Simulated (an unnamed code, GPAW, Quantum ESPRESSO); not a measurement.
# Monolayer SrHI: surface electronic structure

Aim: the bands that angle-resolved photoemission would see on monolayer SrHI, and the vacuum level. Spin–orbit coupling is left out of the bands unless a step names it.

Calculated with the unnamed code, Quantum ESPRESSO 7.5 and GPAW 26.7.0; DFT, LDA, plane-wave PAW, default files, scalar-relativistic, in the first sound run; inputs show where later runs differ.

## Step 1: The starting structure

The structure is tetragonal, space group P4/nmm (No. 129). The conventional cell has a = 4.371 Å, b = 4.371 Å, c = 8.450 Å, α = 90.00°, β = 90.00°, γ = 90.00°. Nearest to I lie 4 Sr at 3.20 Å. Nearest to Sr lie 4 H at 2.76 Å and 4 I at 3.20 Å. Nearest to H lie 4 Sr at 2.76 Å. Farther neighbours and most contacts between anions are not listed.

## Step 2: The crystal that the slab is cut from

The crystal itself, as given and without relaxation, is the reference for what the surface changes.

input.yaml reads:

```yaml
crystal:
  lattice:
    - [4.371, 0.0, 0.0]
    - [0.0, 4.371, 0.0]
    - [0.0, 0.0, 8.45]
  atoms:
    - { symbol: I, position: [0.5, 0.0, 0.3] }
    - { symbol: I, position: [0.0, 0.5, 0.7] }
    - { symbol: Sr, position: [0.5, 0.0, 0.8] }
    - { symbol: Sr, position: [0.0, 0.5, 0.2] }
    - { symbol: H, position: [0.5, 0.5, 0.0] }
    - { symbol: H, position: [0.0, 0.0, 0.0] }
kpoints:
  mp_grid: { grid: [6, 6, 4] }
scf:
  occupations: { method: fermi_dirac, width: 0.02 }
  n_extra_bands: 12
hamiltonian:
  xc: lda
  pseudopotentials: { kind: paw }
output:
  forces: true
  stress: true
  efg: { contact_densities: true }
  dos:
    projected: true
    de: 0.05
    e_range: [-30, 12]
    nscf_kmesh: { grid: [10, 10, 6] }
```

The run is started by

```bash
> dft run input.yaml --threads 4 --pin off --max-ram 12288MiB --backend cpu --events-out ev --progress --plain --runs-dir out
```

Numbers of over 12 decimals in the logs are rounded to 6 here.

What it wrote:

```text
scf.n_extra_bands = 12 over 28 filled bands (N_el = 56.0): the run solves 40 bands
Sr, I: output.efg is read without spin–orbit coupling, which moves field gradients at and beside such atoms by some per cent and up to a factor of two; PAW files take it under magnetization.noncollinear and magnetization.spin_orbit
Engine: dft, x86_64-unknown-linux-gnu
Pseudopotentials: kind: paw
Pseudopotential: I, paw, valence charge 17, recommended cutoff 420 eV (normal), I.paw
Pseudopotential: Sr, paw, valence charge 10, recommended cutoff 420 eV (normal), Sr.paw
Pseudopotential: H, paw, valence charge 1, recommended cutoff 420 eV (normal), H.paw
Functional definition: SPW92
  exchange = slater_x
  correlation = pw_c
Crystal: 6 atoms, lattice volume = 161.443 Å³
Basis set: ecut = 420 eV, 3189 PW (Γ)
Bands: 40, of which v1, the nominal top of the filled ones, is band 28 counted from 1 (27 counted from 0)
Symmetry: 16 space group operations
Space group: P4/nmm (ITA 129), of the structure as read, at distance tolerance 5.4e-5 Å
k-points: 30 of 144
Non-local potential: I, projectors of the file, l = 0: 2, l = 1: 2, l = 2: 2, l = 3: 2
Non-local potential: Sr, projectors of the file, l = 0: 3, l = 1: 2, l = 2: 2
Non-local potential: H, projectors of the file, l = 0: 2, l = 1: 1
PAW form: soft (Blöchl's): semilocal exchange-correlation on the pseudo side does not see the compensation charge
PAW frozen core: I, regenerated for the run's functional, and the local potential with it (the file was generated under x = pbe(κ = 0.804, μ = 0.219515), c = pbe(β = 0.066725))
PAW frozen core: Sr, regenerated for the run's functional, and the local potential with it (the file was generated under x = pbe(κ = 0.804, μ = 0.219515), c = pbe(β = 0.066725))
PAW one-centre angular grid: I, 590 points (default); XC on 64 Gauss nodes
PAW one-centre angular grid: Sr, 110 points (default); XC on 64 Gauss nodes
PAW one-centre angular grid: H, 110 points (default); XC on 64 Gauss nodes
Initial density: superposition of atomic densities (neutral atoms: chi_scale 0, normalization atom), corrected by the library's trained network
Initial wavefunctions: pseudopotential atomic-orbital guess
Functional: x = slater, c = lda
SCF iter   1: F=—  HF=-21637.946348 eV  |F-HF|=—  |Δ(HF+E_count)|=         —  Δρ=7.16e-3  dr2=7.26e-2  ethr=1.77e-3  ⟨swp⟩=10.6  Hψ=7330  notcnv=0  defer=7
preconditioner: auto → Resta (q_TF=auto, 2.287 Å⁻¹)  ε∞=3.0  [insulator: Δε(μ)=1.926 eV  Ē_g=9.333 eV  σ=0.020 eV  W_gap=1.00  n_scr=38 (ndim 8)  ℏωp=13.1 eV  f_vac=0.019  D(μ)=0.00/eV (n_scr^D=0)  ε∞_Penn≈3.0]
SCF iter   2: F=—  HF=-21637.930411 eV  |F-HF|=—  |Δ(HF+E_count)|=   1.59e-2  Δρ=3.01e-3  dr2=1.21e-2  ethr=1.30e-4  ⟨swp⟩=2.8  Hψ=1959  notcnv=0  defer=156
SCF iter   3: F=—  HF=-21637.927573 eV  |F-HF|=—  |Δ(HF+E_count)|=   2.84e-3  Δρ=5.47e-4  dr2=3.51e-4  ethr=2.15e-5  ⟨swp⟩=2.7  Hψ=1640  notcnv=0  defer=158
SCF iter   4: F=—  HF=-21637.927590 eV  |F-HF|=—  |Δ(HF+E_count)|=   1.64e-5  Δρ=1.74e-4  dr2=3.79e-5  ethr=6.26e-7  ⟨swp⟩=2.0  Hψ=1848  notcnv=0  defer=158
SCF iter   5: F=—  HF=-21637.927598 eV  |F-HF|=—  |Δ(HF+E_count)|=   8.55e-6  Δρ=2.79e-5  dr2=1.43e-6  ethr=6.76e-8  ⟨swp⟩=2.1  Hψ=1788  notcnv=0  defer=158
SCF iter   6: F=-21637.927599 eV  HF=-21637.927599 eV  |F-HF|=2.58e-8  |Δ(HF+E_count)|=   4.96e-7  Δρ=7.72e-6  dr2=8.32e-8  ethr=1.79e-10  ⟨swp⟩=13.5  Hψ=7038  notcnv=0
SCF 1 converged in 6 iterations: F = -21637.927599 eV  dr2 = 8.32e-8
  greatest PAW one-centre occupation: 1.000 electrons in one spin orbital (limit 2), on the I atom at site 1 (counted from 0), in its partial waves of l = 2
NSCF: frozen V_eff on 84 k-points
SCF converged after 6 iterations
Free energy (F): -21637.927599 eV
Harris-Foulkes:  -21637.927599 eV  (|F-HF|=2.58e-8)
Internal energy: -21637.927599 eV  (E = F + TS)
E sigma→0 (E₀):  -21637.927599 eV
Fermi energy:    6.729107 eV
--- Per-component energies (eV) ---
  E_band       = -989.516434
  E_kinetic    = 894.841784
  E_local      = -5578.299607  (includes V_loc(G=0)·N_el)
  E_nonlocal   = 243.427239
  E_hartree    = 2491.949418
  E_xc         = -615.241363
  E_vxc        = -603.815459  (∫ρ·V_xc dr)
  E_paw        = -14516.205620  (= ΣΔE_a)
  E_vpaw       = -929.568717  (= ΣTr[D̂ρ^β])
  E_aug_tail   = -0.001964  (compensation charges beyond the density's cutoff)
  E_ewald      = -4560.548187
  E_core_change = 2.150701  (= ΣΔE_core)
  E_smearing   = -0.000000  (= −TS)
  E_closure    = -0.000000  (closes the sum)
  Σ components = -21637.927599   (vs F -21637.927599, Δ=0.00e0)
--- Forces (eV/Å), atoms counted from 1 ---
  atom   1  I     -0.00000000     0.00000000     0.90284684
  atom   2  I     -0.00000000     0.00000000    -0.90284684
  atom   3  Sr     0.00000000     0.00000000     1.65861987
  atom   4  Sr     0.00000000     0.00000000    -1.65861987
  atom   5  H      0.00000000     0.00000000     0.00000000
  atom   6  H      0.00000000     0.00000000    -0.00000000
  max |Σ_I F_I| component: 8.13e-20 eV/Å
--- Stress (GPa, compression-positive) ---
       -0.849009       0.000000       0.000000
        0.000000      -0.849009       0.000000
        0.000000       0.000000      -3.955687
  P = ⅓ Tr σ = -1.8846 GPa (-18.846 kbar)
--- PAW observables at the nuclei: V_zz in 10²¹ V/m², potentials from the cell's mean, atoms counted from 1 ---
  atom   1  I  V_zz =   -12.649173   η = 0.0000   by run symmetry: allowed
            electrostatic potential = -8886.900338 V   contact ρ = 1597643.407157 e/Å³
  atom   2  I  V_zz =   -12.649173   η = 0.0000   by run symmetry: allowed
            electrostatic potential = -8886.900338 V   contact ρ = 1597643.407157 e/Å³
  atom   3  Sr V_zz =    +3.490172   η = 0.0000   by run symmetry: allowed
            electrostatic potential = -5507.340969 V   contact ρ = 399263.669275 e/Å³
  atom   4  Sr V_zz =    +3.490172   η = 0.0000   by run symmetry: allowed
            electrostatic potential = -5507.340969 V   contact ρ = 399263.669275 e/Å³
  atom   5  H  V_zz =    +0.038991   η = 0.0000   by run symmetry: allowed
            electrostatic potential = -43.224092 V   contact ρ = 2.414016 e/Å³
  atom   6  H  V_zz =    +0.038991   η = 0.0000   by run symmetry: allowed
            electrostatic potential = -43.224092 V   contact ρ = 2.414016 e/Å³
--- Band table (eV; the first three rows and the last of 30) ---
  k-point 0: bands = [... 24 lower, 3.9207, 3.9207, 4.6096, 5.4742, 7.9513, 9.3121, 9.5025, 9.9708, ... 8 higher]
  k-point 1: bands = [... 24 lower, 3.9253, 3.9253, 5.2241, 5.4851, 7.8383, 9.1746, 9.7241, 9.7389, ... 8 higher]
  k-point 2: bands = [... 24 lower, 3.9298, 3.9298, 5.4962, 5.6968, 7.7420, 8.8119, 9.8373, 9.9469, ... 8 higher]
  k-point 29: bands = [... 24 lower, 3.4843, 3.4843, 4.9565, 4.9565, 9.6751, 9.6751, 10.1421, 10.1421, ... 8 higher]
```

It took 5.2 s on 4 threads of AMD EPYC 9R14 (Zen 4), shared host; peak memory 0.63 GiB.

This step gave:

| Quantity | Value |
| --- | --- |
| free energy | -21637.9276 eV |
| Fermi energy | 6.729 eV |
| symmetry operations | 16 |
| pressure | -1.885 GPa |
| gap on the k-mesh | 2.045 eV |
| zero of energy | valence-band maximum |
| share of occupied states in no projected shell | 0.018 of the occupied states in the window |

The DOS has structure finer than the step of the table below, so its rows give means over 1 eV, whole bins alone (the curve runs from -18.1 to 5.62 eV). Peaks (eV: height): total -16.4: 73.9, -12.3: 21.3, -2.2: 13.8, -0.4: 9.38; I 5p -3.4: 5.57, -2.7: 7.40, -2.2: 12.6, -0.4: 2.23; I 5s -12.3: 20.1; H 1s -3.5: 0.877, -0.4: 5.95; Sr 5s -12.4: 0.581, -3.5: 1.09, 3.5: 1.59, 4.3: 1.04.

* holds the states left over by the projection beside any projected weight of its own. Table of DOS by E, zero at the valence-band maximum; means over each step; 7 of 8 lines; values in states/eV/cell:

```
E (eV)   total     I 5p     I 5s     H 1s   Sr 5s  Sr 4d*    Sr 5p
   -17    2.62   0.0264   0.0627   0.0120  0.0101       0        0
   -16    9.38   0.0638   0.0374   0.0207  0.0139       0        0
   -15       0        0        0        0       0       0        0
   -14       0        0        0        0       0       0        0
   -13   0.319   2.4e-4    0.269   8.4e-5  0.0425       0  0.00691
   -12    3.68  0.00135     3.43  0.00104   0.135       0    0.110
   -11       0        0        0        0       0       0        0
   -10       0        0        0        0       0       0        0
    -9       0        0        0        0       0       0        0
    -8       0        0        0        0       0       0        0
    -7       0        0        0        0       0       0        0
    -6       0        0        0        0       0       0        0
    -5       0        0        0        0       0       0        0
    -4    1.57     1.14   0.0115    0.123   0.263  0.0202   0.0108
    -3    5.19     4.48   0.0240    0.247   0.274   0.104   0.0618
    -2    5.24     4.82  0.00599    0.207  0.0389   0.127   0.0389
    -1   0.884    0.138  0.00437    0.630  0.0311  0.0773  0.00324
     0    3.12    0.706   0.0120     2.02   0.114   0.248   0.0106
     1       0        0        0        0       0       0        0
     2  0.0897   4.7e-4        0   1.3e-4  8.7e-5  0.0890   3.4e-6
     3    1.20   0.0143   0.0157   0.0171   0.256   0.892   4.9e-4
     4    6.42   0.0933   0.0573    0.107   0.989    5.17  0.00268
     5    6.46   0.0897   0.0225   0.0868   0.390    5.87  0.00215
```

The spectra weight each projected shell by its atomic cross section (Dirac–Hartree–Slater) and angular factor, for linear light with the analyser at 0° from the polarisation. Broadening, on top of any smearing of the DOS itself: a Gaussian of 0.6 eV and a Lorentzian of 0.2 eV plus 0.03 times the binding energy (full widths), Fermi edge at 20 K. Curves are cut 10 eV under the photon energy, above any shell that the free atom's threshold puts out of reach, or at the lower edge of the window: 11.2 eV at 21.2 eV, 18.1 eV at 60 eV, 18.1 eV at 100 eV, 18.1 eV at 1486.7 eV and 18.1 eV at 8047.8 eV. Dipole terms alone, which is rough above 3 keV; no background, satellites or final-state effects.

How the area divides among the shells (%):

```csv
shell,21.2 eV,60 eV,100 eV,1486.7 eV,8047.8 eV
I 5s,0.0,13.2,31.3,12.3,28.7
I 5p,74.9,18.4,15.6,26.2,32.0
Sr 5s,0.1,1.1,1.9,0.5,0.9
Sr 4p,0.0,49.9,39.2,60.6,38.3
H 1s,21.9,17.0,11.4,0.0,0.0
Sr 4d*,3.0,0.5,0.6,0.3,0.0
```

Cross sections used, in Mb an electron:

| shell | 21.2 eV | 60 eV | 100 eV | 1486.7 eV | 8047.8 eV |
| --- | --- | --- | --- | --- | --- |
| I 5s | - | 0.063 | 0.046 | 9.6e-4 | 3.8e-5 |
| I 5p | 1.9 | 0.062 | 0.024 | 7.5e-4 | 1.8e-5 |
| Sr 5s | 0.031 | 0.020 | 0.011 | 1.6e-4 | 5.2e-6 |
| Sr 4p | - | 0.13 | 0.056 | 0.0018 | 2.3e-5 |
| H 1s | 1.9 | 0.092 | 0.019 | 3.0e-6 | 9.6e-9 |
| Sr 4d* | 2.5 | 0.017 | 0.023 | 2.4e-4 | 5.6e-7 |

## Step 3: Relaxing the atoms

System of this step: SrHI. The cell holds 6 atoms: 2 I, 2 Sr and 2 H. Cell: a = 4.371 Å, b = 4.371 Å, c = 20.070 Å, α = 90.0°, β = 90.0°, γ = 90.0°. It derives from SrHI. How the cell was made: sheets cut from a layered crystal; 1 sheet. Regions: L1, 1 atom (1 I); L2, 1 atom (1 Sr); L3, 2 atoms (2 H); in, 1 atom (1 Sr); rest, 1 atom (1 I). Vacuum lies along c.

The cut or typed positions aren't at rest, and spectra shift with geometry, so the relaxation comes first. A dispersion term is on. Its parameters are those fitted for PBE, a rough choice beside LDA, which binds strongly by itself.

input.yaml reads:

```yaml
crystal:
  lattice:
    - [4.371, 0.0, 0.0]
    - [0.0, 4.371, 0.0]
    - [0.0, 0.0, 20.07]
  atoms:
    - { symbol: I, position: [0.5, 0.0, 0.626307922] }
    - { symbol: Sr, position: [0.0, 0.5, 0.584205282] }
    - { symbol: H, position: [0.5, 0.5, 0.5] }
    - { symbol: H, position: [0.0, 0.0, 0.5] }
    - { symbol: Sr, position: [0.5, 0.0, 0.415794718] }
    - { symbol: I, position: [0.0, 0.5, 0.373692078] }
kpoints:
  mp_grid: { grid: [6, 6, 1] }
scf:
  occupations: { method: fermi_dirac, width: 0.02 }
  n_extra_bands: 8
hamiltonian:
  xc: lda
  pseudopotentials: { kind: paw }
  dispersion: d3bj
output:
  forces: true
  write_potential: true
  volumetric_format: []
relax:
  f_tol: 0.03
  max_steps: 45
```

What it wrote:

```text
Warning: the engine holds no damping parameters fitted to this dispersion correction and functional, so the run takes those fitted to pbe (hamiltonian.dispersion, under Limitations)
[...]
Crystal: 6 atoms, lattice volume = 383.450 Å³
Basis set: ecut = 420 eV, 7563 PW (Γ)
Bands: 36, of which v1, the nominal top of the filled ones, is band 28 counted from 1 (27 counted from 0)
Symmetry: 16 space group operations
[...]
k-points: 10 of 36
[...]
SCF iter   1: F=—  HF=-21638.616577 eV  |F-HF|=—  |Δ(HF+E_count)|=         —  Δρ=4.44e-3  dr2=6.13e-2  ethr=1.77e-3  ⟨swp⟩=15.4  Hψ=2642  notcnv=0  defer=1
[...]
SCF iter   6: F=-21638.602851 eV  HF=-21638.602851 eV  |F-HF|=1.22e-7  |Δ(HF+E_count)|=   6.56e-8  Δρ=5.72e-6  dr2=1.06e-7  ethr=3.59e-9  ⟨swp⟩=9.8  Hψ=2901  notcnv=0
SCF 1 converged in 6 iterations: F = -21638.602851 eV  dr2 = 1.06e-7
[...]
relax step   1: F+E_penalty+E_count = -21638.60285137 eV  Δ(F+E_penalty+E_count) = +0.000e0 eV  max|allowed force component| = 1.941e0 eV/Å  Δτ_max = 0.0000 Å  (6 SCF iters, dr2 threshold 2.25e-5 eV, accepted)
[...]
iter 1 solved again at ethr=7.54e-5 eV; its pass at ethr=3.10e-3 eV (dr2=4.22e-2 eV) is discarded
[...]
SCF iter   5: F=-21639.311565 eV  HF=-21639.311564 eV  |F-HF|=9.31e-7  |Δ(HF+E_count)|=   2.84e-5  Δρ=1.85e-5  dr2=1.93e-6  ethr=1.03e-7  ⟨swp⟩=13.0  Hψ=3414  notcnv=0
SCF 2 converged in 5 iterations: F = -21639.311565 eV  dr2 = 1.93e-6
relax step   2: F+E_penalty+E_count = -21639.31156469 eV  Δ(F+E_penalty+E_count) = -7.087e-1 eV  max|allowed force component| = 1.283e0 eV/Å  Δτ_max = 0.1979 Å  (5 SCF iters, dr2 threshold 1.00e-4 eV, accepted)
SCF iter   1: F=—  HF=-21639.668169 eV  |F-HF|=—  |Δ(HF+E_count)|=         —  Δρ=2.83e-3  dr2=2.99e-2  ethr=5.42e-4  ⟨swp⟩=10.8  Hψ=1740  notcnv=0  defer=13
[...]
SCF iter   5: F=-21639.677257 eV  HF=-21639.677255 eV  |F-HF|=1.51e-6  |Δ(HF+E_count)|=   1.58e-5  Δρ=2.16e-5  dr2=1.80e-6  ethr=1.27e-7  ⟨swp⟩=13.0  Hψ=3406  notcnv=0
SCF 3 converged in 5 iterations: F = -21639.677257 eV  dr2 = 1.80e-6
relax step   3: F+E_penalty+E_count = -21639.67725694 eV  Δ(F+E_penalty+E_count) = -3.657e-1 eV  max|allowed force component| = 4.592e-1 eV/Å  Δτ_max = 0.1991 Å  (5 SCF iters, dr2 threshold 1.00e-4 eV, accepted)
[...]
relax step   4: F+E_penalty+E_count = -21639.74307539 eV  Δ(F+E_penalty+E_count) = -6.582e-2 eV  max|allowed force component| = 1.334e-1 eV/Å  Δτ_max = 0.1201 Å  (5 SCF iters, dr2 threshold 2.70e-5 eV, accepted)
[...]
relax step   5: F+E_penalty+E_count = -21639.75615653 eV  Δ(F+E_penalty+E_count) = -1.308e-2 eV  max|allowed force component| = 4.009e-2 eV/Å  Δτ_max = 0.0696 Å  (5 SCF iters, dr2 threshold 1.50e-6 eV, accepted)
SCF iter   1: F=—  HF=-21639.757112 eV  |F-HF|=—  |Δ(HF+E_count)|=         —  Δρ=2.52e-4  dr2=1.00e-3  ethr=1.74e-5  ⟨swp⟩=6.3  Hψ=979  notcnv=0  defer=23
[...]
SCF iter   5: F=-21639.756853 eV  HF=-21639.756853 eV  |F-HF|=3.57e-9  |Δ(HF+E_count)|=   3.27e-8  Δρ=1.98e-6  dr2=1.15e-8  ethr=1.79e-10  ⟨swp⟩=11.1  Hψ=2657  notcnv=0
SCF 6 converged in 5 iterations: F = -21639.756853 eV  dr2 = 1.15e-8
relax step   6: F+E_penalty+E_count = -21639.75685322 eV  Δ(F+E_penalty+E_count) = -6.967e-4 eV  max|allowed force component| = 2.389e-3 eV/Å  Δτ_max = 0.0202 Å  (5 SCF iters, accepted)
NSCF: frozen V_eff on 10 k-points
the band table was solved once a step of the walk had ended and its energy, with any forces and stress, was formed, with the checks that follow a solve (2317 applications of the Hamiltonian). They found nothing against the state; the energy, forces and stress were not computed again (output.eigenvalues in the input reference)
WARN: The output density's exchange-correlation potential varies sharply where the density is thin. Do not read a vacuum level from v_tot or v_xc, or from such a field of the output density. On a cell that repeats whose density bears no net charge and no dipole along the vacuum's axis use v_es (v_loc + v_h of the components); under efield.dipole_correction with no amplitude use v_es + v_field, which holds any externa [...]
SCF converged after 5 iterations
Free energy (F): -21639.756853 eV
[...]
Internal energy: -21639.756853 eV  (E = F + TS)
E sigma→0 (E₀):  -21639.756853 eV
Fermi energy:    0.478502 eV
[...]
--- Forces (eV/Å), atoms counted from 1 ---
  atom   1  I      0.00000000     0.00000000     0.00238870
  atom   2  Sr     0.00000000    -0.00000000     0.00055215
  atom   3  H      0.00000000     0.00000000     0.00000000
  atom   4  H      0.00000000     0.00000000    -0.00000000
  atom   5  Sr     0.00000000     0.00000000    -0.00055215
  atom   6  I      0.00000000     0.00000000    -0.00238870
  max |Σ_I F_I| component: 2.08e-28 eV/Å
--- Band table (eV; the first three rows and the last of 10) ---
  k-point 0: bands = [... 24 lower, -2.3805, -2.3072, -2.3072, -1.4340, 2.2036, 2.6222, 3.1163, 3.1726, ... 4 higher]
  k-point 1: bands = [... 24 lower, -2.4084, -2.3341, -2.3296, -1.3087, 2.5074, 2.5254, 2.9367, 3.3176, ... 4 higher]
  k-point 2: bands = [... 24 lower, -2.4546, -2.3923, -2.1878, -1.4497, 2.6458, 2.8060, 2.8620, 3.4683, ... 4 higher]
  k-point 9: bands = [... 24 lower, -2.8859, -2.8859, -2.4012, -2.4012, 2.4783, 2.4783, 4.2396, 4.2396, ... 4 higher]
--- Relaxed structure (6 steps of the walk, 6 accepted, 0 SCFs on fresh bases) ---
  F+E_penalty+E_count = -21639.75685322 eV   max|allowed force component| = 2.389e-3 eV/Å
  atoms:
    - { symbol: I, position: [0.500000, 0, 0.624472] }
    - { symbol: Sr, position: [0, 0.500000, 0.556245] }
    - { symbol: H, position: [0.500000, 0.500000, 0.500000] }
    - { symbol: H, position: [0, 0, 0.500000] }
    - { symbol: Sr, position: [0.500000, 0, 0.443755] }
    - { symbol: I, position: [0, 0.500000, 0.375528] }
```

Wall time 7.7 s (4 threads); peak memory 0.75 GiB; 27 s of CPU time.

The steps of the relaxation:

```
step  energy less that of the first step (eV)  largest force component (eV/Å)
   1                                   0.0000                          1.9408
   2                                  -0.7087                          1.2825
   3                                  -1.0744                          0.4592
   4                                  -1.1402                          0.1334
   5                                  -1.1533                          0.0401
   6                                  -1.1540                          0.0024
```

The run keeps the 16 symmetry operations that it works with, so distortions that break them were not tested.

The atoms that moved most (Å):

```csv
atom,dx,dy,dz,length
Sr2,0.000,0.000,-0.561,0.561
Sr5,0.000,0.000,0.561,0.561
I1,0.000,0.000,-0.037,0.037
I6,0.000,0.000,0.037,0.037
```

Final coordinates:

```xyz
6
Lattice="4.3710 0.0000 0.0000 0.0000 4.3710 0.0000 0.0000 0.0000 20.0700" Properties=species:S:1:pos:R:3
I     2.1855    0.0000   12.5332
Sr    0.0000    2.1855   11.1638
H     2.1855    2.1855   10.0350
H     0.0000    0.0000   10.0350
Sr    2.1855    0.0000    8.9062
I     0.0000    2.1855    7.5368
```

Numbers from this step:

- free energy: -21639.7569 eV
- Fermi energy: 0.4785 eV
- gap on the k-mesh: 3.482 eV
- ionisation potential, upper face: 5.999 eV
- upper vacuum level less the lowest empty level (Kohn–Sham affinity): 2.518 eV
- ionisation potential, lower face: 5.999 eV

Moves this large partly reflect the lattice, which isn't this functional's own: the parent crystal stands at -1.9 GPa.

(Part 1 of 7 ends here.)

[Logs are printed without paths, hosts, clocks, repeated set-up lines and the standing remarks that a program may print on its own settings, such as how far it seeks lower states.]

[Hosts, paths, dates, database ids (printed as entryN), source tags and the programs' standing remarks are cut or masked in the printed files.]

[Maps of the electrostatic potential energy from the unnamed code leave out the sawtooth potential of an applied field or a dipole correction, so their vacuum need not be flat; work functions include it.]
